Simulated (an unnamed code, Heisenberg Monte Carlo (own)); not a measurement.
# From J_ij to an ordering temperature, by hand: CrIr3

Task: from a short table of exchange couplings for CrIr3, derive the molecular field and what follows from it.

Method: PBEsol; plane-wave spin-polarised DFT, collinear, PAW, exchange couplings from one run's states; PAW set soft_1, in the unnamed code.

In doubt: couplings from runs with rigid moments are approximate, which bears on exchange couplings and what follows from them.

## 1. Set-up

It takes space group Pm-3m (No. 221, cubic). The conventional cell has a = 3.814 Å, b = 3.814 Å, c = 3.814 Å, α = 90.00°, β = 90.00°, γ = 90.00°. Nearest to Cr lie 12 Ir at 2.70 Å. Nearest to Ir lie 4 Cr at 2.70 Å and 8 Ir at 2.70 Å. Farther neighbours are not listed.

## 2. What the run gave

input.yaml

```yaml
crystal:
  lattice:
    - [3.8141374133, 0.0, 0.0]
    - [0.0, 3.8141374133, 0.0]
    - [0.0, 0.0, 3.8141374133]
  atoms:
    - { symbol: Cr, position: [0.0, 0.0, 0.0], spin: 1.6 }
    - { symbol: Ir, position: [0.0, 0.5, 0.5] }
    - { symbol: Ir, position: [0.5, 0.5, 0.0] }
    - { symbol: Ir, position: [0.5, 0.0, 0.5] }
magnetization:
  spin_polarized: true
kpoints:
  mp_grid: { grid: [10, 10, 10] }
  band_path:
    path:
      - [0.0, 0.0, 0.0]
      - [0.0, 0.5, 0.0]
      - [0.5, 0.5, 0.0]
      - [0.0, 0.0, 0.0]
      - [0.5, 0.5, 0.5]
      - [0.0, 0.5, 0.0]
      - [0.5, 0.5, 0.5]
    npoints: 11
hamiltonian:
  xc: pbesol
  pseudopotentials: { kind: paw, paw: { folder: soft_1 }, xc_functional: pbe }
scf:
  occupations: { method: fermi_dirac, width: 0.1 }
  lower_state_search: "off"
output:
  write_bands: true
  eigenstates:
    nscf_kmesh: { grid: [10, 10, 10] }
    top_band: c66
    exchange_couplings: { magnetic: [{ species: Cr }] }
checkpoint:
  read: ground.run
```

Run with:

```bash
$ dft run input.yaml --threads 4 --pin off --max-ram 8192MiB --backend cpu --events-out ev --progress --plain --runs-dir out
```

Numbers of over 12 decimals in the logs are rounded to 6 here.

The log of the run:

```text
[...]
k-point 0 ↑: bands = [... 29 lower, 24.3475, 24.7300, 24.7784, 24.7784, 24.7784, 25.3289, 25.3289, 25.3289, ... 3 higher]
  k-point 1 ↑: bands = [... 29 lower, 23.8558, 24.1832, 24.2689, 24.5767, 24.7778, 24.8244, 24.8244, 24.8727, ... 3 higher]
  k-point 2 ↑: bands = [... 29 lower, 22.9127, 23.5854, 23.7518, 23.8856, 24.3010, 24.3048, 24.3048, 24.7764, ... 3 higher]
  k-point 55 ↓: bands = [... 29 lower, 23.0818, 23.0818, 23.0818, 24.6565, 24.6565, 24.6565, 25.2572, 25.2572, ... 3 higher]
[key lines of the parts left out:]
SCF converged after 2 iterations
Magnetization: 1.1706 μB (33.0853 up, 31.9147 down)
Free energy (F): -38751.400374 eV
Fermi energy:    23.351303 eV
```

It took 98 s on 4 threads of Intel Xeon Platinum 8488C (Sapphire Rapids), shared host; peak memory 2.2 GiB.

This run about the ferromagnetic state, at constrained moments, gave the couplings below. The convention is E = −Σ J_ij e_i·e_j over ordered pairs of unit vectors, so every pair counts twice and J > 0 favours parallel moments. The Cr atoms that carry the moments see the same couplings, so one of them stands for all; s is +1 for neighbours whose moment is parallel in this state and −1 for opposed ones.

```csv
distance (Å),neighbours z,s,J (meV)
3.81,6,+1,6.53
5.39,12,+1,5.63
6.61,8,+1,-1.21
7.63,6,+1,0.656
8.53,24,+1,0.228
```

Shells beyond 8.53 Å are left out: from this cut on the running sum stays, over the next shells, within 2.5 % of the sum out to 10.8 Å, so closeness to the program's value is partly built in; the exercise shows the formula.

## 3. The molecular field

Replace the neighbours of one spin by their thermal mean, ⟨e_j⟩ = s_j m ẑ. Since each pair enters the energy twice, the spin feels E = −h e_z with h = 2 J₀ m and J₀ = Σ z s J. A classical unit vector in this field has m = L(h/k_BT), and the Langevin function starts as L(x) ≈ x/3. A solution with m ≠ 0 first appears where 2 J₀/(3 k_BT) = 1.

| distance (Å) | z × s × J | term (meV) | running J₀ (meV) | 2 J₀/3k_B (K) |
| --- | --- | --- | --- | --- |
| 3.81 | 6 × (+1) × (6.53) | 39.2 | 39.2 | 303 |
| 5.39 | 12 × (+1) × (5.63) | 67.6 | 107 | 826 |
| 6.61 | 8 × (+1) × (-1.21) | -9.68 | 97.1 | 751 |
| 7.63 | 6 × (+1) × (0.656) | 3.94 | 101 | 781 |
| 8.53 | 24 × (+1) × (0.228) | 5.47 | 106 | 824 |

With k_B = 0.08617 meV/K: T = 2 × 106.5 / (3 × 0.08617) = 824 K. The program, summing all shells, gives 797 K.

## 4. Spin waves

A small precession e_i ∝ exp(iq·R_i) about the ferromagnet obeys ħω(q) = (2g/μ)[J(0) − J(q)], without damping, with g = 2, μ = 1.174 the moment in Bohr magnetons that a rotation carries, and J(q) = Σ J cos(q·R). At the point M, q = (0.500, 0.500, 0.000) in fractions of the reciprocal vectors:

| distance (Å) | z | Σ cos(q·R) | (z − Σ cos) × J (meV) |
| --- | --- | --- | --- |
| 3.81 | 6 | -2.00 | 52.2 |
| 5.39 | 12 | -4.00 | 90.1 |
| 6.61 | 8 | 8.00 | 0 |
| 7.63 | 6 | 6.00 | 0 |
| 8.53 | 24 | -8.00 | 7.30 |

The sum is 150 meV, so ħω = 4 × 149.6 / 1.174 = 510 meV. The program's branch has 498 meV there.

## 5. Spin-wave stiffness

For small q, 1 − cos(q·R) ≈ (q·R)²/2, and the mean over directions gives q²R²/6. So ħω = D q² with D = (4/μ) Σ z J R²/6 = 1556 meV Å² from the listed shells; the program's fit gives 1346 meV Å². The weight R² lets far shells count more here than in J₀, so the short table is less accurate for D.

## 6. Energies of other orders

The energy of a collinear order is −Σ z s J a spin, with the signs s of that order. Summed by program over every pair out to 10.8 Å, against the free energies of self-consistent runs at a smearing of 0.1 eV (meV a magnetic atom, above «ferro +»; q in fractions of the reciprocal vectors of the smallest cell):

| typed order | from the couplings | self-consistent | largest moment (μB) |
| --- | --- | --- | --- |
| antiferro q=(1/2,1/2,1/2) +− | 70.0 | 74.6 | 1.50 |
| antiferro q=(0,0,1/2) +− | 97.6 | 89.7 | 1.22 |
| antiferro q=(0,1/2,1/2) +− | 147 | 123 | 0.99 |

## 7. Summary of results

```json
{"J₀ from the table": "106 meV", "mean-field temperature by hand": "824 K", "mean-field temperature of the program": "797 K", "magnon at M, by hand and by the program": "510 and 498 meV", "spin-wave stiffness, by hand and by the program": "1556 and 1346 meV Å²"}
```

The table gives J₀ = 106 meV and a mean-field temperature of 824 K, 3.4 % from the program's value. Summed by distance, the neighbours at 5.39 Å support the order most, with 67.6 meV. The negative terms, 1 of 5, work against the order and lower J₀ by 9.68 meV together. The couplings miss the energies of the other orders by up to 20 %; leaving out the last 1 Å of pairs moves the sums by under 0.01 meV. Fluctuations lower the estimate: 640 K by Tyablikov, 639 K by Monte Carlo (own code), smoothed heat-capacity peak and 706 K by its susceptibility peak, against 797 K in mean field.

What this leaves open: In sibling runs with other settings (the kind of rotation and strain; 1 of 7 at rigid moments) the mean-field temperature, where this order stays the lowest by its couplings, runs from 607 to 830 K. This exercise is set only for crystals whose listed pairs give the program's mean-field value within 4 %, so that agreement is no test of the method. Temperatures are for classical spins of fixed length. The cell is a computed entry of a database, at its computed volume; whether it is the phase that this substance takes at low temperature was not checked, so the results belong to this structure alone. The program's own search for lower states was off in the run that this rests on.

[Logs and program files are shortened in this print: banners, set-up blocks, solver, clock and traceback lines can be left out without a mark of their own.]

[Logs are printed without paths, hosts, clocks, repeated set-up lines and the standing remarks that a program may print on its own settings, such as how far it seeks lower states.]

[Hosts, paths, dates, database ids (printed as entryN), source tags and the programs' standing remarks are cut or masked in the printed files.]

[Where a cell is said to come from a database of computed structures, the database is the Materials Project.]
